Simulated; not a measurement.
# V_Si-H (−2) in a 72-atom cell of SiO2 (P3_121)

One charge state (−2) of a complex in SiO2 (P3_121), run in a cell of 72 host atoms with 1 Si taken out and 1 H put in.

Program: an electronic-structure code. Level of theory: plane-wave PAW DFT, r2SCAN and HSE06; relaxation of a defect supercell at fixed charge in a uniform background. Results are calculated unless marked as measured.

## Step 1: The starting structure

The cell holds 72 atoms: 23 Si, 48 O and 1 H. Cell: a = 9.842 Å, b = 9.842 Å, c = 10.833 Å, α = 90.0°, β = 90.0°, γ = 120.0°. It derives from SiO2 (space group P3_121). Nearest the centre at fractional (0.266, 0.266, 0.500): H72 at 0.61 Å, O9 at 1.61 Å, O13 at 1.61 Å, O4 at 1.62 Å, O15 at 1.62 Å, Si11 at 3.06 Å, Si2 at 3.06 Å, Si29 at 3.06 Å. The cell carries charge −2.

Coordinates:

```xyz
72
Lattice="9.8422 0.0000 0.0000 -4.9211 8.5236 0.0000 0.0000 0.0000 10.8331" Properties=species:S:1:pos:R:3 pbc="T T T"
Si    1.3066    2.2631    0.0000
Si   -1.1539    1.9987    3.6110
Si    2.3079    0.0000    1.8055
O     0.3072    1.7610    4.2497
O     0.7818    3.6474    0.6387
O    -1.0891    3.1152    2.4442
O     1.3715    1.1466    1.1668
O     3.2424    0.6144    2.9723
O     2.7678    2.5008    4.7778
Si   -1.1539    1.9987    9.0276
Si    2.3079    0.0000    7.2220
O     0.3072    1.7610    9.6663
O     0.7818    3.6474    6.0552
O    -1.0891    3.1152    7.8608
O     1.3715    1.1466    6.5833
O     3.2424    0.6144    8.3889
O     2.7678    2.5008   10.1944
Si   -1.1539    6.5249    0.0000
Si   -3.6145    6.2605    3.6110
Si   -0.1527    4.2618    1.8055
O    -2.1533    6.0228    4.2497
O    -1.6787    7.9092    0.6387
O    -3.5496    7.3770    2.4442
O    -1.0891    5.4084    1.1668
O     0.7818    4.8762    2.9723
O     0.3072    6.7626    4.7778
Si   -1.1539    6.5249    5.4165
Si   -3.6145    6.2605    9.0276
Si   -0.1527    4.2618    7.2220
O    -2.1533    6.0228    9.6663
O    -1.6787    7.9092    6.0552
O    -3.5496    7.3770    7.8608
O    -1.0891    5.4084    6.5833
O     0.7818    4.8762    8.3889
O     0.3072    6.7626   10.1944
Si    6.2277    2.2631    0.0000
Si    3.7672    1.9987    3.6110
Si    7.2290    0.0000    1.8055
O     5.2283    1.7610    4.2497
O     5.7029    3.6474    0.6387
O     3.8320    3.1152    2.4442
O     6.2926    1.1466    1.1668
O     8.1635    0.6144    2.9723
O     7.6889    2.5008    4.7778
Si    6.2277    2.2631    5.4165
Si    3.7672    1.9987    9.0276
Si    7.2290    0.0000    7.2220
O     5.2283    1.7610    9.6663
O     5.7029    3.6474    6.0552
O     3.8320    3.1152    7.8608
O     6.2926    1.1466    6.5833
O     8.1635    0.6144    8.3889
O     7.6889    2.5008   10.1944
Si    3.7672    6.5249    0.0000
Si    1.3066    6.2605    3.6110
Si    4.7684    4.2618    1.8055
O     2.7678    6.0228    4.2497
O     3.2424    7.9092    0.6387
O     1.3715    7.3770    2.4442
O     3.8320    5.4084    1.1668
O     5.7029    4.8762    2.9723
O     5.2283    6.7626    4.7778
Si    3.7672    6.5249    5.4165
Si    1.3066    6.2605    9.0276
Si    4.7684    4.2618    7.2220
O     2.7678    6.0228    9.6663
O     3.2424    7.9092    6.0552
O     1.3715    7.3770    7.8608
O     3.8320    5.4084    6.5833
O     5.7029    4.8762    8.3889
O     5.2283    6.7626   10.1944
H     1.8617    2.3532    5.1734
```

Screening for the image-charge correction: ε∞ = (2.49, 2.49, 2.52), ε0 = (4.64, 4.64, 4.86), computed on the host (DFPT, PBEsol, on the r2SCAN cell), and a cell off the functional's own equilibrium shifts the ionic part.

The cell's shortest repeat is 9.8 Å.

The total moment is held at 1 μB.

## Step 2: Geometry, r2SCAN

Each atom starts 0.05 Å or so off its site in a random direction. Forces are taken at one point at (¼, ¼, ¼). The cell holds 2 electrons more than the neutral one, with a uniform background that keeps it neutral on the whole. The electron count is odd, so at least one spin is unpaired; this run locks the moment at 1 μB.

Contents of qm2_M1.relax/input.yaml:

```yaml
crystal:
  lattice:
    - [4.92110207, 0.0, 0.0]
    - [-2.46055103, 4.2617994, 0.0]
    - [0.0, 0.0, 5.41653476]
  atoms:
    - { symbol: Si, position: [0.531029, 0.531029, 0.0] }
    - { symbol: Si, position: [0.0, 0.468971, 0.666667] }
    - { symbol: Si, position: [0.468971, 0.0, 0.333333] }
    - { symbol: O, position: [0.269038, 0.413213, 0.784584] }
    - { symbol: O, position: [0.586787, 0.855825, 0.117918] }
    - { symbol: O, position: [0.144175, 0.730962, 0.451251] }
    - { symbol: O, position: [0.413213, 0.269038, 0.215416] }
    - { symbol: O, position: [0.730962, 0.144175, 0.548749] }
    - { symbol: O, position: [0.855825, 0.586787, 0.882082] }
  supercell: [2, 2, 2]
  defects:
    - { vacancy: 9 }
    - { interstitial: { symbol: H, position: [0.327192, 0.276084, 0.477557] } }
total_charge: -2
basis:
  ecutwfc: 500
  xc_grid: 2
hamiltonian:
  xc: r2scan
  pseudopotentials: { kind: paw, paw: { folder: soft_1 } }
kpoints:
  mp_grid: { grid: [1, 1, 1], shift: [0.25, 0.25, 0.25] }
magnetization:
  spin_polarized: true
  initial_magnetization: 1
  spin_locking: { lock_magnetization: hard }
scf:
  occupations: { method: fixed }
  max_iter: 80
output:
  forces: true
  charged_corrections:
    epsilon: [2.49, 2.49, 2.52]
    static_epsilon: [4.64, 4.64, 4.86]
    defect_position: [0.265514, 0.265514, 0.5]
relax:
  f_tol: 0.02
  max_steps: 60
  random_displacement: { amplitude: 0.05, seed: 6447 }
checkpoint:
  write: "../qm2_M1.relax.run"
  compress: false
  write_wavefunctions: true
  write_every: 100000
```

Started as:

```
> dft run input.yaml --threads 4 --pin off --max-ram 14131MiB --backend cpu --events-out ev --progress --plain --runs-dir out
```

Numbers of over 12 decimals in the logs are rounded to 6 here.

The program printed:

```text
[... repeated set-up lines and file paths are left out, and long positions are rounded to six places ...]
Warning: This run holds its total moment fixed (magnetization.spin_locking.lock_magnetization: hard) and mixes its density by anderson or broyden (scf.mixing.algorithm, typed or taken by auto). [...]
Engine: dft, aarch64-unknown-linux-gnu
Pseudopotentials: kind: paw
Pseudopotential: Si, paw, valence charge 4, recommended cutoff 500 eV (meta_gga), soft_1/Si.paw
Pseudopotential: O, paw, valence charge 6, recommended cutoff 500 eV (meta_gga), soft_1/O.paw
Pseudopotential: H, paw, valence charge 1, recommended cutoff 500 eV (meta_gga), soft_1/H.paw
Functional definition: r2SCAN
  parameter k0 = 0.174
  parameter k1 = 0.065
  parameter a1 = 4.9479
  exchange = r2scan_x(k0 = k0, k1 = k1, a1 = a1)
  correlation = r2scan_c
Crystal: 72 atoms, lattice volume = 908.797 Å³
Basis set: ecut = 500 eV, 23025 PW (Γ), exchange–correlation on 144×144×160 points (8 copies of the dense FFT grid, shifted against one another)
Bands: 264, of which v1, the nominal top of the filled ones, is band 192 counted from 1 (191 counted from 0)
Symmetry: 1 space group operations
k-points: 1
Non-local potential: Si, projectors of the file, l = 0: 2, l = 1: 2, l = 2: 1
Non-local potential: O, projectors of the file, l = 0: 2, l = 1: 2, l = 2: 1
Non-local potential: H, projectors of the file, l = 0: 2, l = 1: 1
PAW form: soft (Blöchl's): semilocal exchange-correlation on the pseudo side does not see the compensation charge
PAW frozen core: Si, regenerated for the run's functional (the file was generated under x = pbe(κ = 0.804, μ = 0.219515), c = pbe(β = 0.066725))
PAW frozen core: O, regenerated for the run's functional (the file was generated under x = pbe(κ = 0.804, μ = 0.219515), c = pbe(β = 0.066725))
PAW one-centre angular grid: Si, 302 points (default); XC on 160 Gauss nodes
PAW one-centre angular grid: O, 302 points (default); XC on 160 Gauss nodes
PAW one-centre angular grid: H, 302 points (default); XC on 160 Gauss nodes
Initial density: superposition of atomic densities (chi_scale 0.1, normalization cell, long waves kept (reshape's long-wave potential 0.24 eV rms))
Starting moments: Σ|m| = 1 μB on 72 of 72 sites
Initial wavefunctions: pseudopotential atomic-orbital guess
Functional: x = r2scan, c = r2scan; τ floored in thin density (d = 2e-4 eV/Å³)
SCF iter   1: F=—  HF=-42097.166927 eV  |F-HF|=—  |Δ(HF+E_count)|=         —  Δρ=6.13e-2 (↑6.02e-2 ↓6.13e-2)  dr2=1.23e2  dr2_τ=3.80e0  dr2_m=6.42e-1  M=1.000 μB ∫|m|=1.050 μB  β_m=1.20  ethr=3.10e-3  ⟨swp⟩=6.0  Hψ=1726  notcnv=0  defer=138
preconditioner: auto → Resta (q_TF=auto, 2.362 Å⁻¹)  ε∞=2.6  [insulator: Δε(μ)=0.115 eV  Ē_g=18.924 eV  n_scr=212 (ndim 8)  ℏωp=24.1 eV  f_vac=0.007  ε∞_Penn≈2.6]
spin=Collinear: Resta preconditioning applied to the charge; magnetization (m = ρ↑ − ρ↓) channel mixes plain (no charge-response kernel on spin).
SCF iter   2: F=—  HF=-42075.156351 eV  |F-HF|=—  |Δ(HF+E_count)|=    2.20e1  Δρ=3.06e-2 (↑3.06e-2 ↓3.04e-2)  dr2=3.22e1  dr2_τ=3.70e-1  dr2_m=5.86e-3  M=1.000 μB ∫|m|=1.125 μB  β_m=1.20  ethr=3.10e-3  ⟨swp⟩=3.0  Hψ=941  notcnv=0  defer=140  κ⁻¹=1.0e0(r=1)
SCF iter   3: F=—  HF=-42073.922253 eV  |F-HF|=—  |Δ(HF+E_count)|=    1.23e0  Δρ=2.33e-2 (↑1.60e-2 ↓2.33e-2)  dr2=7.93e0  dr2_τ=1.59e-1  dr2_m=5.89e-1  M=1.000 μB ∫|m|=1.224 μB  β_m=1.20  ethr=3.10e-3  ⟨swp⟩=3.0  Hψ=851  notcnv=0  defer=139  κ⁻¹=1.0e-1(r=2)
SCF iter   4: F=—  HF=-42074.126962 eV  |F-HF|=—  |Δ(HF+E_count)|=   2.05e-1  Δρ=1.46e-2 (↑1.31e-2 ↓1.46e-2)  dr2=4.21e0  dr2_τ=6.29e-2  dr2_m=4.01e-2  M=1.000 μB ∫|m|=1.165 μB  β_m=1.20  ethr=2.07e-3  ⟨swp⟩=2.0  Hψ=839  notcnv=0  defer=140  κ⁻¹=1.9e-2(r=3)
SCF iter   5: F=—  HF=-42074.736050 eV  |F-HF|=—  |Δ(HF+E_count)|=   6.09e-1  Δρ=2.06e-2 (↑7.13e-3 ↓2.06e-2)  dr2=5.18e0  dr2_τ=1.21e-1  dr2_m=8.10e-1  M=1.000 μB ∫|m|=1.219 μB  β_m=1.20  ethr=1.10e-3  ⟨swp⟩=3.0  Hψ=694  notcnv=0  defer=141  κ⁻¹=8.3e-3(r=4)
SCF iter   6: F=—  HF=-42074.652252 eV  |F-HF|=—  |Δ(HF+E_count)|=   8.38e-2  Δρ=1.26e-2 (↑5.40e-3 ↓1.26e-2)  dr2=2.16e0  dr2_τ=4.03e-2  dr2_m=2.55e-1  M=1.000 μB ∫|m|=1.154 μB  β_m=1.20  ethr=1.10e-3  ⟨swp⟩=2.0  Hψ=836  notcnv=0  defer=141  κ⁻¹=2.8e-3(r=5)
SCF iter   7: F=—  HF=-42074.689215 eV  |F-HF|=—  |Δ(HF+E_count)|=   3.70e-2  Δρ=8.90e-3 (↑2.47e-3 ↓8.90e-3)  dr2=1.03e0  dr2_τ=1.93e-2  dr2_m=1.57e-1  M=1.000 μB ∫|m|=1.144 μB  β_m=1.20  ethr=5.63e-4  ⟨swp⟩=3.0  Hψ=769  notcnv=0  defer=141  κ⁻¹=9.5e-4(r=6)
SCF iter   8: F=—  HF=-42074.681944 eV  |F-HF|=—  |Δ(HF+E_count)|=   7.27e-3  Δρ=4.31e-3 (↑1.29e-3 ↓4.31e-3)  dr2=2.46e-1  dr2_τ=5.74e-3  dr2_m=3.62e-2  M=1.000 μB ∫|m|=1.127 μB  β_m=1.20  ethr=2.68e-4  ⟨swp⟩=2.0  Hψ=764  notcnv=0  defer=141  κ⁻¹=8.1e-4(r=7)
SCF iter   9: F=—  HF=-42074.687793 eV  |F-HF|=—  |Δ(HF+E_count)|=   5.85e-3  Δρ=1.10e-3 (↑7.56e-4 ↓1.10e-3)  dr2=1.72e-2  dr2_τ=3.51e-4  dr2_m=1.07e-3  M=1.000 μB ∫|m|=1.123 μB  β_m=1.20  ethr=6.43e-5  ⟨swp⟩=2.0  Hψ=765  notcnv=0  defer=141  κ⁻¹=5.9e-5(r=8)
SCF iter  10: F=—  HF=-42074.692369 eV  |F-HF|=—  |Δ(HF+E_count)|=   4.58e-3  Δρ=6.86e-4 (↑4.87e-4 ↓6.86e-4)  dr2=6.54e-3  dr2_τ=1.20e-4  dr2_m=4.88e-4  M=1.000 μB ∫|m|=1.123 μB  β_m=1.20  ethr=4.48e-6  ⟨swp⟩=3.0  Hψ=691  notcnv=0  defer=141  κ⁻¹=4.5e-5(r=8)
SCF iter  11: F=—  HF=-42074.695901 eV  |F-HF|=—  |Δ(HF+E_count)|=   3.53e-3  Δρ=2.82e-4 (↑1.61e-4 ↓2.82e-4)  dr2=1.07e-3  dr2_τ=1.50e-5  dr2_m=9.75e-5  M=1.000 μB ∫|m|=1.121 μB  β_m=1.20  ethr=1.71e-6  ⟨swp⟩=2.0  Hψ=689  notcnv=0  defer=141  κ⁻¹=2.3e-5(r=8)
SCF iter  12: F=—  HF=-42074.696238 eV  |F-HF|=—  |Δ(HF+E_count)|=   3.37e-4  Δρ=2.40e-4 (↑9.77e-5 ↓2.40e-4)  dr2=7.67e-4  dr2_τ=1.06e-5  dr2_m=8.90e-5  M=1.000 μB ∫|m|=1.121 μB  β_m=1.20  ethr=2.79e-7  ⟨swp⟩=2.0  Hψ=684  notcnv=0  defer=141  κ⁻¹=2.9e-6(r=8)
SCF iter  13: F=—  HF=-42074.696322 eV  |F-HF|=—  |Δ(HF+E_count)|=   8.43e-5  Δρ=8.87e-5 (↑4.52e-5 ↓8.87e-5)  dr2=1.17e-4  dr2_τ=1.51e-6  dr2_m=1.03e-5  M=1.000 μB ∫|m|=1.121 μB  β_m=1.20  ethr=2.00e-7  ⟨swp⟩=2.0  Hψ=550  notcnv=0  defer=141  κ⁻¹=2.5e-6(r=8)
SCF iter  14: F=—  HF=-42074.696340 eV  |F-HF|=—  |Δ(HF+E_count)|=   1.82e-5  Δρ=2.95e-5 (↑2.20e-5 ↓2.95e-5)  dr2=1.53e-5  dr2_τ=1.73e-7  dr2_m=7.50e-7  M=1.000 μB ∫|m|=1.121 μB  β_m=1.20  ethr=3.05e-8  ⟨swp⟩=3.0  Hψ=696  notcnv=0  defer=141  κ⁻¹=9.1e-7(r=8)
SCF iter  15: F=—  HF=-42074.696344 eV  |F-HF|=—  |Δ(HF+E_count)|=   4.16e-6  Δρ=1.97e-5 (↑1.09e-5 ↓1.97e-5)  dr2=5.44e-6  dr2_τ=9.57e-8  dr2_m=6.69e-7  M=1.000 μB ∫|m|=1.121 μB  β_m=1.20  ethr=2.61e-9  ⟨swp⟩=4.0  Hψ=1257  notcnv=0  κ⁻¹=4.7e-6(r=8)
[...]
SCF iter   3: F=—  HF=-42078.904321 eV  |F-HF|=—  |Δ(HF+E_count)|=   1.96e-5  Δρ=9.69e-5 (↑6.79e-5 ↓9.69e-5)  dr2=1.46e-4  dr2_τ=2.67e-6  dr2_m=9.58e-6  M=1.000 μB ∫|m|=1.120 μB  β_m=1.20  ethr=5.81e-8  ⟨swp⟩=2.0  Hψ=543  notcnv=0  defer=136  κ⁻¹=9.2e-2(r=2)
SCF iter   4: F=—  HF=-42078.904332 eV  |F-HF|=—  |Δ(HF+E_count)|=   1.12e-5  Δρ=6.69e-5 (↑5.63e-5 ↓6.69e-5)  dr2=9.26e-5  dr2_τ=1.07e-6  dr2_m=1.36e-6  M=1.000 μB ∫|m|=1.120 μB  β_m=1.20  ethr=3.82e-8  ⟨swp⟩=2.0  Hψ=683  notcnv=0  defer=136  κ⁻¹=9.4e-3(r=3)
SCF iter   5: F=—  HF=-42078.905077 eV  |F-HF|=—  |Δ(HF+E_count)|=   7.45e-4  Δρ=9.50e-5 (↑2.83e-5 ↓9.50e-5)  dr2=1.05e-4  dr2_τ=2.60e-6  dr2_m=1.77e-5  M=1.000 μB ∫|m|=1.120 μB  β_m=1.20  ethr=2.42e-8  ⟨swp⟩=2.5  Hψ=686  notcnv=0  defer=136  κ⁻¹=1.8e-3(r=4)
SCF iter   6: F=—  HF=-42078.905074 eV  |F-HF|=—  |Δ(HF+E_count)|=   3.20e-6  Δρ=1.27e-5 (↑1.17e-5 ↓1.27e-5)  dr2=2.86e-6  dr2_τ=5.76e-8  dr2_m=1.74e-7  M=1.000 μB ∫|m|=1.120 μB  β_m=1.20  ethr=2.42e-8  ⟨swp⟩=2.5  Hψ=686  notcnv=0  defer=136  κ⁻¹=5.3e-4(r=5)
SCF iter   7: F=—  HF=-42078.905074 eV  |F-HF|=—  |Δ(HF+E_count)|=   4.30e-7  Δρ=7.78e-6 (↑7.01e-6 ↓7.78e-6)  dr2=1.09e-6  dr2_τ=1.89e-8  dr2_m=3.12e-8  M=1.000 μB ∫|m|=1.120 μB  β_m=1.20  ethr=7.46e-10  ⟨swp⟩=3.0  Hψ=689  notcnv=0  defer=136  κ⁻¹=2.5e-4(r=6)
SCF iter   8: F=—  HF=-42078.905074 eV  |F-HF|=—  |Δ(HF+E_count)|=   2.93e-7  Δρ=2.25e-6 (↑1.94e-6 ↓2.25e-6)  dr2=1.02e-7  dr2_τ=2.31e-9  dr2_m=2.58e-9  M=1.000 μB ∫|m|=1.120 μB  β_m=1.20  ethr=2.84e-10  ⟨swp⟩=2.0  Hψ=687  notcnv=0  defer=136  κ⁻¹=3.7e-5(r=7)
SCF iter   9: F=-42078.905074 eV  HF=-42078.905074 eV  |F-HF|=2.03e-8  |Δ(HF+E_count)|=   5.93e-8  Δρ=1.10e-6 (↑1.04e-6 ↓1.10e-6)  dr2=2.54e-8  dr2_τ=5.53e-10  dr2_m=4.91e-10  M=1.000 μB ∫|m|=1.120 μB  ethr=2.61e-11  ⟨swp⟩=4.0  Hψ=1303  notcnv=0
SCF 16 converged in 9 iterations: F = -42078.905074 eV  dr2 = 2.54e-8
relax step  16: F+E_penalty+E_count = -42078.90507440 eV  Δ(F+E_penalty+E_count) = -3.158e-4 eV  max|allowed force component| = 1.709e-2 eV/Å  Δτ_max = 0.0055 Å  (9 SCF iters, accepted)
NSCF: frozen V_eff on 1 k-points
the band table was solved once a step of the walk had ended and its energy, with any forces and stress, was formed, with the checks that follow a solve (2879 applications of the Hamiltonian). They found nothing against the state; [...]
iter 1 solved again at ethr=6.63e-12 eV; its pass at ethr=3.10e-3 eV (dr2=2.54e-8 eV) is discarded
SCF iter   1: F=—  HF=-42078.905074 eV  |F-HF|=—  |Δ(HF+E_count)|=         —  Δρ=1.10e-6 (↑1.04e-6 ↓1.10e-6)  dr2=2.54e-8  dr2_τ=5.52e-10  dr2_m=4.92e-10  M=1.000 μB ∫|m|=1.120 μB  β_m=1.20  ethr=6.63e-12  ⟨swp⟩=1.0  Hψ=1468  notcnv=0
SCF iter   2: F=-42078.905074 eV  HF=-42078.905074 eV  |F-HF|=1.29e-8  |Δ(HF+E_count)|=   9.79e-9  Δρ=7.86e-7 (↑7.58e-7 ↓7.86e-7)  dr2=1.49e-8  dr2_τ=2.50e-10  dr2_m=1.78e-11  M=1.000 μB ∫|m|=1.120 μB  ethr=6.63e-12  ⟨swp⟩=2.5  Hψ=918  notcnv=0
SCF 17 converged in 2 iterations: F = -42078.905074 eV  dr2 = 1.49e-8
NSCF: frozen V_eff on 1 k-points
the band table was solved once a step of the walk had ended and its energy, with any forces and stress, was formed, with the checks that follow a solve (1836 applications of the Hamiltonian). They found nothing against the state; [...]
SCF converged after 2 iterations
Stability not checked: this state was not tested for a lower state beside it, because the mixer in use, unlike msr1, does not test its closes by its own steps (another_mixer; see scf.mixing.algorithm and scf.lower_state_search)
Magnetization: 1.0000 μB (192.0000 up, 191.0000 down)
Absolute magnetization: 1.1206 μB (∫|ρ↑−ρ↓|, with the PAW one-centre terms)
Spin contamination: 0.0071 ħ² per cell (⟨S²⟩ above its minimum at these occupations)
Per-site moments (μB) at R_I (Å): [(5.320752510932891e-7, 0.663961), (0.000245243, 0.654896), (-2.2342078704308618e-5, 0.662179), [... 69 left out ...]
Free energy (F): -42078.905074 eV
Harris-Foulkes:  -42078.905074 eV  (|F-HF|=1.29e-8)
Internal energy: -42078.905074 eV  (E = F + TS)
E sigma→0 (E₀):  -42078.905074 eV
Fermi energy:    3.775016 (↑ 3.685316, ↓ 3.775016) eV
--- Per-component energies (eV) ---
  E_band       = -1974.520701
  E_kinetic    = 9376.060566
  E_local      = -23389.667030  (includes V_loc(G=0)·N_el)
  E_nonlocal   = 2975.808719
  E_hartree    = 8570.998905
  E_xc         = -4689.360882
  E_vxc        = -6201.602277  (∫ρ·V_xc dr)
  E_paw        = -19884.558652  (= ΣΔE_a)
  E_vpaw       = -2266.246917  (= ΣTr[D̂ρ^β])
  E_aug_tail   = 0.013529  (compensation charges beyond the density's cutoff)
  E_vtau       = 389.115099  (kinetic-family band-sum trace: ∫τ·v_τ [+ j·A + Jᵃ·Aᵃ] dr)
  E_ewald      = -15034.909095
  E_core_change = -3.291135  (= ΣΔE_core)
  E_smearing   = -0.000000  (= −TS)
  E_closure    = -0.000000  (closes the sum)
  E_deformation_potential = -23.215707  (in the stress; not in F)
  Σ components = -42078.905074   (vs F -42078.905074, Δ=0.00e0)
--- Forces (eV/Å), atoms counted from 1 ---
  atom   1  Si    -0.00170848    -0.00142977    -0.00640325
  atom   2  Si     0.00880511    -0.00527421    -0.00166572
  [... 1 atom left out ...]
  atom   4  O     -0.00179148     0.00131609    -0.00334323
  [... 4 atoms left out ...]
  atom   9  O      0.00193764    -0.00533618    -0.01219181
  [... 1 atom left out ...]
  atom  11  Si    -0.00015729    -0.00246107     0.00160845
  [... 1 atom left out ...]
  atom  13  O     -0.00704061     0.00706246     0.01053275
  [... 1 atom left out ...]
  atom  15  O     -0.00251302    -0.00118910    -0.00133683
  [... 13 atoms left out ...]
  atom  29  Si     0.01165646     0.00500266    -0.01707947
  [... 7 atoms left out ...]
  atom  37  Si     0.00704032     0.00441567     0.00022628
  [... 6 atoms left out ...]
  atom  44  O      0.00325704     0.00196161     0.00079802
  [... 27 atoms left out ...]
  atom  72  H     -0.00265236    -0.00062260     0.00533923
  max |Σ_I F_I| component: 1.45e-3 eV/Å
--- Charged-cell corrections in eV (Makov–Payne, q = -2.000 e, ε = [4.640, 4.640, 4.860]) ---
  F (periodic)     = -42078.905074  (uncorrected; the corrections below are reported, never added to it)
  E_corr1          = +1.791898  (monopole, q²α_M/2ε̄L, of the cell on which ε is isotropic)
  F Makov-Payne    = -42077.113176  (F + E_corr1; no measured alignment; for a localised charge, not one spread in a band: unchecked)
  no potential alignment in this run, which stands beside a crystal: run the host's input off dft write-host-input, and read the two finished runs by dft place-levels (neither reads a slab, a wire or a sheet, whose cell leaves a vacuum)
--- Band table (eV) ---
  k-point 0 ↑: bands = ["-18.5884", "-18.4234", "-18.4034", "-18.3577", [... 256 left out ...] "14.7012", "14.7804", "14.8214", "14.8563"]
  k-point 0 ↓: bands = ["-18.5878", "-18.4220", "-18.4023", "-18.3569", [... 256 left out ...] "14.7134", "14.7907", "14.8359", "14.8614"]
--- Relaxed structure (16 steps of the walk, 15 accepted, 0 SCFs on fresh bases) ---
  F+E_penalty+E_count = -42078.90507440 eV   max|allowed force component| = 1.709e-2 eV/Å
  atoms:
    - { symbol: Si, position: [0.261952, 0.262501, -0.000718] }
    - { symbol: Si, position: [0.008560, 0.218548, 0.344803] }
    [... 1 atom left out ...]
    - { symbol: O, position: [0.131529, 0.168206, 0.387167] }
    [... 4 atoms left out ...]
    - { symbol: O, position: [0.464648, 0.321724, 0.459792] }
    [... 1 atom left out ...]
    - { symbol: Si, position: [0.218657, 0.005757, 0.656558] }
    [... 1 atom left out ...]
    - { symbol: O, position: [0.323277, 0.465543, 0.539118] }
    [... 1 atom left out ...]
    - { symbol: O, position: [0.171024, 0.130607, 0.613173] }
    [... 13 atoms left out ...]
    - { symbol: Si, position: [0.249893, 0.503676, 0.650822] }
    [... 7 atoms left out ...]
    - { symbol: Si, position: [0.502653, 0.248323, 0.344845] }
    [... 6 atoms left out ...]
    - { symbol: O, position: [0.931110, 0.280395, 0.448280] }
    [... 27 atoms left out ...]
    - { symbol: H, position: [0.391816, 0.363228, 0.485018] }
```

Wall time 12 min (4 threads of Arm Neoverse V2, shared host); peak memory 3.6 GiB.

(Part 1 of 2 ends here.)

[Logs are printed without paths, hosts, clocks, repeated set-up lines and the standing remarks that a program may print on its own settings, such as how far it seeks lower states.]

[Hosts, paths, dates, database ids (printed as entryN), source tags and the programs' standing remarks are cut or masked in the printed files.]

[A defect's name tells the site on which it was built; relaxed atoms can leave that site.]

[For some hosts the program warned that the k-mesh of the response run may be too coarse for force constants and the static dielectric constant; such warnings are not shown here.]
